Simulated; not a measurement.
**InS (Pnnm): the LDA gap against the k mesh of the density**

Aim: see how gap, energy and time of InS (Pnnm) follow the k mesh of the density.

Calculated with an electronic-structure code; DFT, LDA, plane waves, PAW.

Report form: the programs' logs are mostly left out.

The database entry behind the starting cell differs from later determinations by our own check (old, unrefined inner coordinates), so it need not match the best structure at ambient conditions.

### 1. Set-up

It takes space group Pnnm (No. 58, orthorhombic). Conventional cell: a = 4.443 Å, b = 10.642 Å, c = 3.940 Å, α = 90.00°, β = 90.00°, γ = 90.00°. In has 3 S at 2.56 to 2.58 Å and 1 In at 2.80 Å nearest. Nearest to S lie 3 In at 2.56 to 2.58 Å. Farther neighbours and most contacts between anions are not listed.

Structure file:

```cif
data_structure
_symmetry_space_group_name_H-M 'P 1'
_symmetry_Int_Tables_number 1
_cell_length_a 4.4430
_cell_length_b 10.6420
_cell_length_c 3.9400
_cell_angle_alpha 90.000
_cell_angle_beta 90.000
_cell_angle_gamma 90.000
_cell_volume 186.29
loop_
_atom_site_label
_atom_site_type_symbol
_atom_site_fract_x
_atom_site_fract_y
_atom_site_fract_z
_atom_site_occupancy
In1 In 0.12500 0.12100 0.00000 1
In2 In 0.87500 0.87900 0.00000 1
In3 In 0.62500 0.37900 0.50000 1
In4 In 0.37500 0.62100 0.50000 1
S5 S 0.99500 0.35500 0.00000 1
S6 S 0.00500 0.64500 0.00000 1
S7 S 0.49500 0.14500 0.50000 1
S8 S 0.50500 0.85500 0.50000 1
```

The cell and positions come from the Crystallography Open Database and are kept as given unless a step says otherwise. The default PAW set here is soft_2. Its files were made with PBE.

### 2. k mesh of the density: 2×1×2

input.yaml reads:

```yaml
crystal:
  lattice:
    - [4.443, 0.0, 0.0]
    - [0.0, 10.642, 0.0]
    - [0.0, 0.0, 3.94]
  atoms:
    - { symbol: In, position: [0.125, 0.121, 0.0] }
    - { symbol: In, position: [0.875, 0.879, 0.0] }
    - { symbol: In, position: [0.625, 0.379, 0.5] }
    - { symbol: In, position: [0.375, 0.621, 0.5] }
    - { symbol: S, position: [0.995, 0.355, 0.0] }
    - { symbol: S, position: [0.005, 0.645, 0.0] }
    - { symbol: S, position: [0.495, 0.145, 0.5] }
    - { symbol: S, position: [0.505, 0.855, 0.5] }
kpoints:
  mp_grid: { grid: [2, 1, 2] }
  band_path:
    path:
      - [0.0, 0.0, 0.0]
      - [0.5, 0.0, 0.0]
      - [0.5, 0.5, 0.0]
      - [0.0, 0.5, 0.0]
      - [0.0, 0.0, 0.5]
      - [0.5, 0.0, 0.5]
      - [0.5, 0.5, 0.5]
      - [0.0, 0.5, 0.5]
      - [0.4, 0.0, 0.0]
      - [0.0, 0.3, 0.0]
    npoints: 1
hamiltonian:
  xc: lda
scf:
  occupations: { method: fixed }
  n_extra_bands: 6
output:
  eigenvalues: true
```

Command:

```
$ dft run input.yaml --threads 3 --pin off --max-ram 92160MiB --backend cuda --events-out ev --progress --plain --runs-dir out --devices 1 --max-vram 13GiB
```

The job ended after 6.5 s (1 × NVIDIA H100 80GB HBM3 (shared by 6 runs) with 3 threads of AMD EPYC 7R13 (Zen 3), shared host; peak memory 0.92 GiB).

Numbers from this step:

* gap: 0.5089 eV
* valence top at: k = (0.400, 0.000, 0.000)
* conduction bottom at: k = (0.000, 0.300, 0.000)
* least direct gap: 1.293 eV

The gap is indirect, with the least direct gap 0.78 eV higher.

### 3. k mesh of the density: 4×2×4

Changes to input.yaml since step 2:

```diff
@@ -15,3 +15,3 @@
 kpoints:
-  mp_grid: { grid: [2, 1, 2] }
+  mp_grid: { grid: [4, 2, 4] }
   band_path:
```

It took 8.8 s on 1 × NVIDIA H100 80GB HBM3 (shared by 6 runs) with 3 threads; peak memory 0.92 GiB; 4.7 s of CPU time.

This step gave:

* gap: 0.5139 eV
* valence top at: k = (0.400, 0.000, 0.000)
* conduction bottom at: k = (0.000, 0.300, 0.000)
* least direct gap: 1.280 eV

The gap is 0.514 eV, +0.005 eV from the run before at this level.

### 4. k mesh of the density: 6×2×6 (the default)

input.yaml, the sections that differ from step 3:

```yaml
kpoints:
  mp_grid: { grid: [6, 2, 6] }
  band_path:
    path:
      - [[0.0, 0.0, 0.0], [0.5, 0.0, 0.0], [0.5, 0.5, 0.0], [0.0, 0.5, 0.0], [0.0, 0.0, 0.0], [0.0, 0.0, 0.5], [0.5, 0.0, 0.5], [0.5, 0.5, 0.5], [0.0, 0.5, 0.5], [0.0, 0.0, 0.5]]
      - [[0.5, 0.0, 0.0], [0.5, 0.0, 0.5]]
      - [[0.0, 0.5, 0.0], [0.0, 0.5, 0.5]]
      - [[0.5, 0.5, 0.0], [0.5, 0.5, 0.5]]
    npoints: 10
scf:
  occupations: { method: fermi_dirac, width: 0.02 }
  n_extra_bands: 6
output:
  eigenvalues: true
  write_density: true
  write_potential: true
  elf: true
  volumetric_format: npy
# crystal, hamiltonian: as in step 3
```

It took 8.7 s on 1 × NVIDIA H100 80GB HBM3 (shared by 6 runs) with 3 threads; peak memory 1 GiB.

Numbers from this step:

```
gap                  : 0.5130 eV
valence top at       : k = (0.400, 0.000, 0.000)
conduction bottom at : k = (0.000, 0.300, 0.000)
least direct gap     : 1.280 eV
```

The gap is 0.513 eV, −0.001 eV from the run before at this level.

### 5. k mesh of the density: 8×4×8

input.yaml, the sections that differ from step 4:

```yaml
kpoints:
  mp_grid: { grid: [8, 4, 8] }
  band_path:
    path:
      - [0.0, 0.0, 0.0]
      - [0.5, 0.0, 0.0]
      - [0.5, 0.5, 0.0]
      - [0.0, 0.5, 0.0]
      - [0.0, 0.0, 0.5]
      - [0.5, 0.0, 0.5]
      - [0.5, 0.5, 0.5]
      - [0.0, 0.5, 0.5]
      - [0.4, 0.0, 0.0]
      - [0.0, 0.3, 0.0]
    npoints: 1
scf:
  occupations: { method: fixed }
  n_extra_bands: 6
output:
  eigenvalues: true
# crystal, hamiltonian: as in step 4
```

The job ended after 13 s (1 × NVIDIA H100 80GB HBM3 (shared by 6 runs) with 3 threads; peak memory 0.94 GiB).

Numbers from this step:

- gap: 0.5136 eV
- valence top at: k = (0.400, 0.000, 0.000)
- conduction bottom at: k = (0.000, 0.300, 0.000)
- least direct gap: 1.281 eV

The gap is 0.514 eV, +0.001 eV from the run before at this level.

### 6. The series

Differences are against the last row; a negative gap means that bands overlap, and a run with a band path holds that path's time. Times are wall times on 1 × NVIDIA H100 80GB HBM3 (shared by 6 runs) with 3 threads of AMD EPYC 7R13 (Zen 3), shared host, good to a factor of about two.

| k mesh of the density | gap (eV) | direct gap (eV) | gap error (eV) | energy error (meV/atom) | irreducible k | time |
| --- | --- | --- | --- | --- | --- | --- |
| 2×1×2 | 0.509 | 1.293 | −0.005 | +42.1 | 4 | 6.5 s |
| 4×2×4 | 0.514 | 1.280 | +0.0003 | +2.0 | 18 | 8.8 s |
| 6×2×6 | 0.513 | 1.280 | −0.001 | +1.4 | 32 | 8.7 s |
| 8×4×8 | 0.514 | 1.281 | +0.000 | +0.0 | 75 | 13 s |

### 7. Summary of results

| Quantity | Value |
| --- | --- |
| 2×1×2 | 0.509 eV |
| 4×2×4 | 0.514 eV |
| 6×2×6 | 0.513 eV |
| 8×4×8 | 0.514 eV |

What this shows: The gap holds to 0.02 eV from 2×1×2 on, the cheapest setting tried. At 2×1×2 the gap is off by −0.005 eV and the energy by +42 meV/atom. The gap is read over the mesh and added points near the edges, so meshes differ mainly through the density and, for a hybrid, the exchange operator.

[Paths, hosts, dates, memory and timing lines, banners, echoed tables and standing remarks are left out of the program output.]

[Logs are printed without paths, hosts, clocks, repeated set-up lines and the standing remarks that a program may print on its own settings, such as how far it seeks lower states.]

[Runs of the session that timed out or met a known fault of the program may be left out.]

[Cells called generated may have been cut or substituted from an entry of the Crystallography Open Database or the Materials Project.]

[Hosts, paths, dates, database ids (printed as entryN), source tags and the programs' standing remarks are cut or masked in the printed files.]
